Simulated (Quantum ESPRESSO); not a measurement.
# Bands by layer and vacuum level of monolayer InSe, strain +2 %, part 3 of 3

Wanted: the bands by layer, the work function or ionisation potential, and valence spectra of monolayer InSe, strain +2 %. Spin–orbit coupling is left out of the bands unless a step names it.

Quantum ESPRESSO 7.5; DFT, PBEsol, plane waves, ultrasoft GBRV pseudopotentials, scalar-relativistic.

So far, gap on the k-mesh (eV): step 2 (relaxation) 1.24.

### Step 5. Bands by layer

The bands are solved at chosen points on the fixed potential, and their plane-wave coefficients give each state's share by layer.

bands.in

```
&control
  calculation = 'bands'
  prefix = 'pes'
  outdir = './tmp'
  pseudo_dir = './pp'
  verbosity = 'high'
/
&system
  ibrav = 0
  nat = 4
  ntyp = 2
  ecutwfc = 40.0
  ecutrho = 200.0
  occupations = 'smearing'
  nbnd = 27
  smearing = 'fd'
  degauss = 0.00147
/
&electrons
  conv_thr = 2.4e-08
  mixing_beta = 0.3
  electron_maxstep = 120
  mixing_mode = 'local-TF'
  diago_full_acc = .true.
/
ATOMIC_SPECIES
Se 78.9710 se_pbesol_v1.uspp.F.UPF
In 114.8180 in_pbesol_v1.4.uspp.F.UPF
CELL_PARAMETERS angstrom
 4.080000200 0.000000000 0.000000000
 -2.040000100 3.533382170 0.000000000
 0.000000000 0.000000000 20.357711790
ATOMIC_POSITIONS crystal
Se 0.333333330 0.666666670 0.628093070
In 0.666666670 0.333333330 0.567867860
In 0.666666670 0.333333330 0.432164450
Se 0.333333330 0.666666670 0.372040450
K_POINTS crystal
48
 0.33333333 0.33333333 0.00000000 1
 0.31666667 0.31666667 0.00000000 1
 0.30000000 0.30000000 0.00000000 1
 0.28333333 0.28333333 0.00000000 1
 0.26666667 0.26666667 0.00000000 1
 0.25000000 0.25000000 0.00000000 1
 ! [... 40 more points ...]
 0.36666667 0.26666667 0.00000000 1
 0.35000000 0.30000000 0.00000000 1
```

On the command line:

```sh
$ OMP_NUM_THREADS=1 mpirun -n 4 pw.x -nk 4 -in bands.in > bands.out
```

Output:

```text
[banner, memory and clock lines left out]
Program PWSCF v.7.5 starts

          URL

     Atomic positions and unit cell read from directory:
     ./tmp/pes.save/

     Message from routine setup:
     using ibrav=0 with symmetry is DISCOURAGED, use correct ibrav instead

     G-vector sticks info

     bravais-lattice index     =            0
     lattice parameter (alat)  =       7.7101  a.u.
     unit-cell volume          =    1980.5069 (a.u.)^3
     number of atoms/cell      =            4
     number of atomic types    =            2
     number of electrons       =        38.00
     number of Kohn-Sham states=           27
     kinetic-energy cutoff     =      40.0000  Ry
     charge density cutoff     =     200.0000  Ry
     Exchange-correlation= SLA  PW   PSX  PSC
                           (   1   4  10   8   0   0   0)

     celldm(1)=   7.710083  celldm(2)=   0.000000  celldm(3)=   0.000000
     celldm(4)=   0.000000  celldm(5)=   0.000000  celldm(6)=   0.000000

     crystal axes: (cart. coord. in units of alat)
               a(1) = (   1.000000   0.000000   0.000000 )
               a(2) = (  -0.500000   0.866025   0.000000 )
               a(3) = (   0.000000   0.000000   4.989635 )

     reciprocal axes: (cart. coord. in units 2 pi/alat)
               b(1) = (  1.000000  0.577351 -0.000000 )
               b(2) = (  0.000000  1.154701  0.000000 )
               b(3) = (  0.000000 -0.000000  0.200415 )

     PseudoPot. # 1 for Se read from file:
     ./pp/se_pbesol_v1.uspp.F.UPF
     Pseudo is Ultrasoft + core correction, Zval =  6.0
     Generated by new atomic code, or converted to UPF format
     Using radial grid of  877 points,  6 beta functions with:
                l(1) =   0
                l(2) =   0
                l(3) =   1
                l(4) =   1
                l(5) =   2
                l(6) =   2
     Q(r) pseudized with  8 coefficients,  rinner =    1.300   1.300   1.300
                                                       1.300   1.300

     PseudoPot. # 2 for In read from file:
     ./pp/in_pbesol_v1.4.uspp.F.UPF
     Pseudo is Ultrasoft + core correction, Zval = 13.0
     Generated by new atomic code, or converted to UPF format
     Using radial grid of  889 points,  6 beta functions with:
                l(1) =   0
                l(2) =   0
                l(3) =   1
                l(4) =   1
                l(5) =   2
                l(6) =   2
     Q(r) pseudized with  6 coefficients,  rinner =    1.400   1.400   1.400
                                                       1.400   1.400

     atomic species   valence    mass     pseudopotential
     Se                6.00    78.97100     Se( 1.00)
     In               13.00   114.81800     In( 1.00)

      6 Sym. Ops. (no inversion) found

                                    s                        frac. trans.

      isym =  1     identity

 cryst.   s( 1) = (     1          0          0      )
                  (     0          1          0      )
                  (     0          0          1      )

 cart.    s( 1) = (  1.0000000 -0.0000000  0.0000000 )
                  (  0.0000000  1.0000000  0.0000000 )
                  (  0.0000000  0.0000000  1.0000000 )

      isym =  2     120 deg rotation - cryst. axis [0,0,1]

 cryst.   s( 2) = (     0          1          0      )
                  (    -1         -1          0      )
                  (     0          0          1      )

 cart.    s( 2) = ( -0.5000000 -0.8660258  0.0000000 )
                  (  0.8660250 -0.5000000  0.0000000 )
                  (  0.0000000  0.0000000  1.0000000 )

      isym =  3     120 deg rotation - cryst. axis [0,0,-1]

 cryst.   s( 3) = (    -1         -1          0      )
                  (     1          0          0      )
                  (     0          0          1      )

 cart.    s( 3) = ( -0.5000000  0.8660258  0.0000000 )
[...]
isym =  4     inv. 180 deg rotation - cart. axis [1,0,0]

 cryst.   s( 4) = (    -1          0          0      )
[...]
cart.    s( 4) = ( -1.0000000  0.0000000  0.0000000 )
[...]
isym =  5     inv. 180 deg rotation - cryst. axis [0,1,0]

 cryst.   s( 5) = (     1          1          0      )
[...]
cart.    s( 5) = (  0.5000000  0.8660258  0.0000000 )
[...]
(  0.0000000  0.0000000  1.0000000 )

      isym =  6     inv. 180 deg rotation - cryst. axis [1,1,0]

 cryst.   s( 6) = (     0         -1          0      )
                  (    -1          0          0      )
                  (     0          0          1      )

 cart.    s( 6) = (  0.5000000 -0.8660258  0.0000000 )
                  ( -0.8660250 -0.5000000  0.0000000 )
                  (  0.0000000  0.0000000  1.0000000 )

   Cartesian axes

     site n.     atom                  positions (alat units)
         1        Se     tau(   1) = (  -0.0000000   0.5773500   3.1339552  )
         2        In     tau(   2) = (   0.5000000   0.2886750   2.8334533  )
         3        In     tau(   3) = (   0.5000000   0.2886750   2.1563429  )
         4        Se     tau(   4) = (  -0.0000000   0.5773500   1.8563461  )

   Crystallographic axes

     site n.     atom                  positions (cryst. coord.)
         1        Se     tau(   1) = (  0.3333333  0.6666667  0.6280931  )
[...]
3        In     tau(   3) = (  0.6666667  0.3333333  0.4321644  )
         4        Se     tau(   4) = (  0.3333333  0.6666667  0.3720405  )

     number of k points=    48  Fermi-Dirac smearing, width (Ry)=  0.0015
                       cart. coord. in units 2pi/alat
        k(    1) = (   0.3333333   0.5773505   0.0000000), wk =   0.0416667
        k(    2) = (   0.3166667   0.5484830   0.0000000), wk =   0.0416667
        k(    3) = (   0.3000000   0.5196155   0.0000000), wk =   0.0416667
        k(    4) = (   0.2833333   0.4907480   0.0000000), wk =   0.0416667
        k(    5) = (   0.2666667   0.4618804   0.0000000), wk =   0.0416667
        k(    6) = (   0.2500000   0.4330129   0.0000000), wk =   0.0416667
        k(    7) = (   0.2333333   0.4041454   0.0000000), wk =   0.0416667
        k(    8) = (   0.2166667   0.3752779   0.0000000), wk =   0.0416667
        k(    9) = (   0.2000000   0.3464103   0.0000000), wk =   0.0416667
        k(   10) = (   0.1833333   0.3175428   0.0000000), wk =   0.0416667
[...]
cryst. coord.
[...]
k(   44) = (   0.4166667   0.1666667   0.0000000), wk =   0.0416667
        k(   45) = (   0.4000000   0.2000000   0.0000000), wk =   0.0416667
        k(   46) = (   0.3833333   0.2333333   0.0000000), wk =   0.0416667
        k(   47) = (   0.3666667   0.2666667   0.0000000), wk =   0.0416667
        k(   48) = (   0.3500000   0.3000000   0.0000000), wk =   0.0416667

     Dense  grid:    94631 G-vectors     FFT dimensions: (  36,  36, 180)

     Smooth grid:    67643 G-vectors     FFT dimensions: (  32,  32, 160)

     Dynamical RAM for                 wfc:       3.49 MB

     Dynamical RAM for     wfc (w. buffer):       3.49 MB

     Dynamical RAM for           str. fact:       2.89 MB

     Dynamical RAM for           local pot:       0.00 MB

     Dynamical RAM for          nlocal pot:       9.30 MB

     Dynamical RAM for                qrad:       2.27 MB

     Dynamical RAM for          rho,v,vnew:       9.67 MB

     Dynamical RAM for           G-vectors:       5.93 MB

     Dynamical RAM for          h,s,v(r/c):       0.13 MB

     Dynamical RAM for          <psi|beta>:       0.03 MB

     Dynamical RAM for                 psi:       6.97 MB

     Dynamical RAM for                hpsi:       6.97 MB

     Dynamical RAM for                spsi:       6.97 MB

     Dynamical RAM for      wfcinit/wfcrot:       6.99 MB

     Dynamical RAM for           addusdens:      68.95 MB

     The potential is recalculated from file :
     ./tmp/pes.save/charge-density

     negative rho (up, down):  3.808E-04 0.000E+00
     Starting wfcs are   26 randomized atomic wfcs +    1 random wfcs

     Band Structure Calculation
     Davidson diagonalization with overlap

     Computing kpt #:     1  of    12 on this pool

     Computing kpt #:     2  of    12 on this pool

     Computing kpt #:     3  of    12 on this pool

     Computing kpt #:     4  of    12 on this pool

     Computing kpt #:     5  of    12 on this pool

     Computing kpt #:     6  of    12 on this pool

     Computing kpt #:     7  of    12 on this pool

     Computing kpt #:     8  of    12 on this pool

     Computing kpt #:     9  of    12 on this pool

     Computing kpt #:    10  of    12 on this pool

     Computing kpt #:    11  of    12 on this pool

     Computing kpt #:    12  of    12 on this pool

     ethr =  6.32E-11,  avg # of iterations = 67.9

     End of band structure calculation

          k = 0.3333 0.5774 0.0000 (  8490 PWs)   bands (ev):

   -15.5510 -15.4521 -15.3988 -15.2689 -15.1532 -15.1090 -15.0947 -14.9948
   -14.9933 -14.7938 -12.7466 -12.6744  -6.9867  -6.1468  -4.6165  -4.2727
    -3.1709  -2.6661  -2.4948   1.2248   1.7888   2.7066   3.7995   4.7713
     5.8481   6.0893   6.5684

          k = 0.3167 0.5485 0.0000 (  8468 PWs)   bands (ev):

   -15.5506 -15.4514 -15.3988 -15.2685 -15.1537 -15.1085 -15.0946 -14.9975
   -14.9905 -14.7940 -12.7522 -12.6795  -6.9867  -6.1460  -4.5948  -4.2500
    -3.1973  -2.6710  -2.4713   1.2389   1.7811   2.7042   3.8090   4.7248
     5.7288   6.0770   6.5182

          k = 0.3000 0.5196 0.0000 (  8458 PWs)   bands (ev):

   -15.5494 -15.4494 -15.3989 -15.2675 -15.1551 -15.1074 -15.0946 -15.0007
   -14.9873 -14.7945 -12.7703 -12.6960  -6.9835  -6.1381  -4.5322  -4.1858
    -3.2729  -2.6864  -2.4023   1.2807   1.7637   2.6952   3.8364   4.6139
     5.5266   5.9804   6.4383

          k = 0.2833 0.4907 0.0000 (  8456 PWs)   bands (ev):

   -15.5468 -15.4458 -15.3989 -15.2659 -15.1569 -15.1062 -15.0949 -15.0036
[...]
5.2942   5.8936   6.3454

          k = 0.2667 0.4619 0.0000 (  8458 PWs)   bands (ev):

[...]
5.0486   5.8573   6.2375

          k = 0.2500 0.4330 0.0000 (  8454 PWs)   bands (ev):

[...]
4.8061   5.8766   6.0929

          k = 0.2333 0.4041 0.0000 (  8470 PWs)   bands (ev):

[...]
4.5827   5.8759   5.9438

          k = 0.2167 0.3753 0.0000 (  8458 PWs)   bands (ev):

[...]
4.4016   5.6608   5.8752

          k = 0.2000 0.3464 0.0000 (  8456 PWs)   bands (ev):

[...]
4.3059   5.4507   5.7930

          k = 0.1833 0.3175 0.0000 (  8448 PWs)   bands (ev):

[...]
4.3102   5.2483   5.6017

[...]
k = 0.4167 0.4330 0.0000 (  8468 PWs)   bands (ev):

[...]
5.1966   6.2079   6.7008

          k = 0.4000 0.4619 0.0000 (  8462 PWs)   bands (ev):

[...]
5.1044   6.3017   6.6126

          k = 0.3833 0.4907 0.0000 (  8470 PWs)   bands (ev):

[...]
5.1636   6.3914   6.4881

          k = 0.3667 0.5196 0.0000 (  8470 PWs)   bands (ev):

[...]
-14.9869 -14.7942 -12.7649 -12.6911  -6.9945  -6.1555  -4.5302  -4.1758
    -3.2427  -2.6823  -2.4371   1.2700   1.7433   2.7106   3.8106   4.5383
     5.3796   6.3375   6.4675

          k = 0.3500 0.5485 0.0000 (  8482 PWs)   bands (ev):

   -15.5508 -15.4516 -15.3988 -15.2686 -15.1538 -15.1084 -15.0946 -14.9977
   -14.9904 -14.7939 -12.7516 -12.6789  -6.9882  -6.1482  -4.5945  -4.2486
    -3.1927  -2.6705  -2.4765   1.2377   1.7785   2.7061   3.8063   4.7132
     5.6715   6.1802   6.5261

     XML data file, pseudopotentials, collected wavefunctions

                                        0.00s GPU  (     995 calls)
```

Run time: 63 s. Hardware: 4 MPI ranks of Arm Neoverse V1, shared host; 4.2 min of CPU time.

A(k,E), total over k along the path and E. Zero: valence-band maximum.

Ten even steps from '_' (0.05 eV⁻¹) to '@' (4.47 eV⁻¹), each cell a mean:
```
..........::----------++++++------++++++==----::--++==::....
::::::::::::::::..::--......::::--::..::::--======----::::::
............::--==--..________....____________________......
------========--..::::______::::::::..____________..::------
::::::........::::....::::::....::======----::::--====--::::
__________________::::........::..__....::----==--..________
____________________..::::::..______________________________
________________________....________________________________
______________......................________________________
________..::::::::::--======--::::::::::..__________________
....::::....__..::==**@@@@@@##++--::....::--::::::::::......
++==--::::::--++++++++::..::++++==++++++======++==========++
----::::--****====--..______..::==----==++++******++==------
....--****==----..______________..::::....::::::----==--....
--====--......__..::::::::::::::......::::::......::::====--
::::..______..::::..__________..::::..________________....::
________..::::..____________________::::____________________
::::::::::..__________________________..::::..............::
............::::::..............::::::......::::::::::::....
::::::::::....__........................::::::::::::::::::::
____________________________________________________________
____________________________________________________________
```
Columns: k along the path (Å⁻¹) from 0 to 2.43; rows upwards: E (eV) from -7.01 to 4.92.

A(k,E), top over k along the path and E. Zero: valence-band maximum.

Ten even steps from '0' (0.01 eV⁻¹) to '9' (2.09 eV⁻¹), each cell a mean:
```
000011222123332223432211233100
111111211111011121112233321111
000111123200000110000000000000
222233221120001221000000001222
111100112112221123332211232111
000000000111101210011222210000
000000000012221000000000000000
000000000000100000000000000000
000000001111111110000000000000
000011111223432222211000000000
011110012469997532111211111110
332221355552125545554444333333
222235644310001243344555553222
113554221000000012211112233211
333211101122222110111111112333
211000121100000012100000000012
000001210000000000110000000000
112221000000000000012211111111
111111110000000001111122222111
111110000000000000001111111111
000000000000000000000000000000
000000000000000000000000000000
```
Columns: k along the path (Å⁻¹) from 0 to 2.43; rows upwards: E (eV) from -7.01 to 4.92.

A(k,E), middle over k along the path and E. Zero: valence-band maximum.

Ten even steps from '0' (0.02 eV⁻¹) to '9' (0.86 eV⁻¹), each cell a mean:
```
221112455569997567887655796322
766555432353235542234566667767
334443357510001210000111111233
567999752110001243110000013555
776422222101111024665333478777
110000000110001110124555421111
000000000001110000000000000000
000000000000000000000000000000
000000111111111111100000000000
000123332222222223332100000000
235431000112221110113444444332
763211111110001111222234444567
333223321100000011122333333333
113554220000000001212233333211
222211000122222110123322222222
110000011100000011000000000011
000001100000000000110000000000
011110000000000000001100000000
111123455555455555432111111111
333333222334443322234433333333
000000000000000000000001100000
000000000000000000000000000000
```
Columns: k along the path (Å⁻¹) from 0 to 2.43; rows upwards: E (eV) from -7.01 to 4.92.

Peaks of A(k,E) at the labelled points: for each region the eleven nearest the zero at most, each over 6 % of that point's highest, and the highest may be left out; weight and spread sum the levels within three half widths or 0.3 eV, so near peaks share levels. Peaks of the spectral function, the first 40 of 69 rows:

```csv
point,weight on,E (eV),A (1/eV),weight near the peak,rms spread of levels (eV)
K,total,-5.67,1.711,1,0
K,total,-4.83,1.741,1,0
K,total,-3.27,2.12,2,0.172
K,total,-2.99,2.142,2,0.172
K,total,-1.85,2.044,2,0.252
K,total,-1.29,2.914,3,0.287
K,total,2.55,1.831,2,0.282
K,total,3.09,1.879,2,0.282
K,total,4.01,1.767,1,0
K,top,-5.67,0.553,0.315,0
K,top,-4.83,0.756,0.442,0
K,top,-3.27,0.869,0.855,0.171
K,top,-2.99,0.94,0.855,0.171
K,top,-1.85,0.751,0.795,0.252
K,top,-1.33,1.018,1.035,0.279
K,top,2.55,0.402,0.532,0.274
K,top,3.09,0.587,0.532,0.274
K,top,4.01,0.393,0.211,0
K,middle,-5.67,0.502,0.307,0
K,middle,-4.85,0.173,0.085,0
K,middle,-3.29,0.288,0.222,0.163
K,middle,-1.85,0.434,0.306,0.235
K,middle,-1.19,0.935,0.604,0.063
K,middle,2.53,0.948,0.839,0.268
K,middle,3.09,0.608,0.839,0.268
K,middle,4.01,0.941,0.557,0
Γ,total,-5.41,1.619,1,0
Γ,total,-3.01,1.667,1,0
Γ,total,-0.73,6.245,4,0.045
Γ,total,-0.11,2.237,3,0.284
Γ,total,1.25,1.764,1,0
Γ,total,2.41,1.724,1,0
Γ,total,4.67,3.476,2,0
Γ,top,-5.41,0.298,0.18,0
Γ,top,-3.01,0.63,0.377,0
Γ,top,-0.71,2.937,1.892,0.045
Γ,top,-0.11,0.922,1.417,0.268
Γ,top,1.25,0.76,0.432,0
Γ,top,2.41,0.718,0.419,0
Γ,top,4.67,0.97,0.551,0
```

States with weight above 0.08 nearest the zero at K of the zone, within the window kept, -5.8 to 4.9 eV (levels that the program groups as degenerate share a row):

```
E (eV)  weight, total  weight, top  weight, middle
 -5.68           1.00         0.32            0.31
 -4.84           1.00         0.44            0.09
 -3.31           1.00         0.40            0.15
 -2.96           1.00         0.46            0.07
 -1.86           1.00         0.37            0.21
 -1.35           1.00         0.43            0.10
 -1.18           1.00         0.24            0.51
  2.54           1.00         0.20            0.55
  3.10           1.00         0.33            0.29
  4.02           1.00         0.21            0.56
```

States with weight above 0.08 nearest the zero at Γ of the zone, within the window kept, -5.8 to 4.9 eV (levels that the program groups as degenerate share a row):

```csv
E (eV),"weight, total","weight, top","weight, middle"
-5.42,1.00,0.18,0.58
-3.00,1.00,0.38,0.19
-0.77,2.00,0.86,0.09
-0.68,2.00,1.03,0.06
-0.08,1.00,0.39,0.20
1.24,1.00,0.43,0.09
2.41,1.00,0.42,0.15
4.67,2.00,0.55,0.77
```

States with weight above 0.08 nearest the zero at M of the zone, within the window kept, -5.8 to 4.9 eV (levels that the program groups as degenerate share a row):

| E (eV) | weight, total | weight, top | weight, middle |
| --- | --- | --- | --- |
| -4.99 | 1.00 | 0.44 | 0.09 |
| -2.61 | 1.00 | 0.31 | 0.34 |
| -1.81 | 1.00 | 0.42 | 0.09 |
| -1.61 | 1.00 | 0.48 | 0.05 |
| -1.60 | 1.00 | 0.42 | 0.12 |
| -1.00 | 1.00 | 0.29 | 0.40 |
| 2.12 | 1.00 | 0.28 | 0.36 |
| 2.17 | 1.00 | 0.40 | 0.18 |
| 4.13 | 1.00 | 0.33 | 0.26 |
| 4.41 | 1.00 | 0.35 | 0.29 |

### Step 6. Results

| Item | Value |
| --- | --- |
| ionisation potential | 5.87 eV |
| electron affinity (Kohn–Sham) | 4.63 eV |

In words: The valence top of monolayer InSe, strain +2 % lies 5.87 eV below the vacuum and the lowest empty level 4.63 eV. The gap on the path is indirect, from a point between K and Γ to Γ. The strain counts from the parent's lattice, not from this functional's own. Spin–orbit coupling is left out, which matters for the heavy atoms here. The affinity uses the Kohn–Sham gap, which is too small, so the true affinity is lower and the true ionisation potential usually higher.

[Logs are printed without paths, hosts, clocks, repeated set-up lines and the standing remarks that a program may print on its own settings, such as how far it seeks lower states.]

[Hosts, paths, dates, database ids (printed as entryN), source tags and the programs' standing remarks are cut or masked in the printed files.]

[Maps of the electrostatic potential energy from the unnamed code leave out the sawtooth potential of an applied field or a dipole correction, so their vacuum need not be flat; work functions include it.]
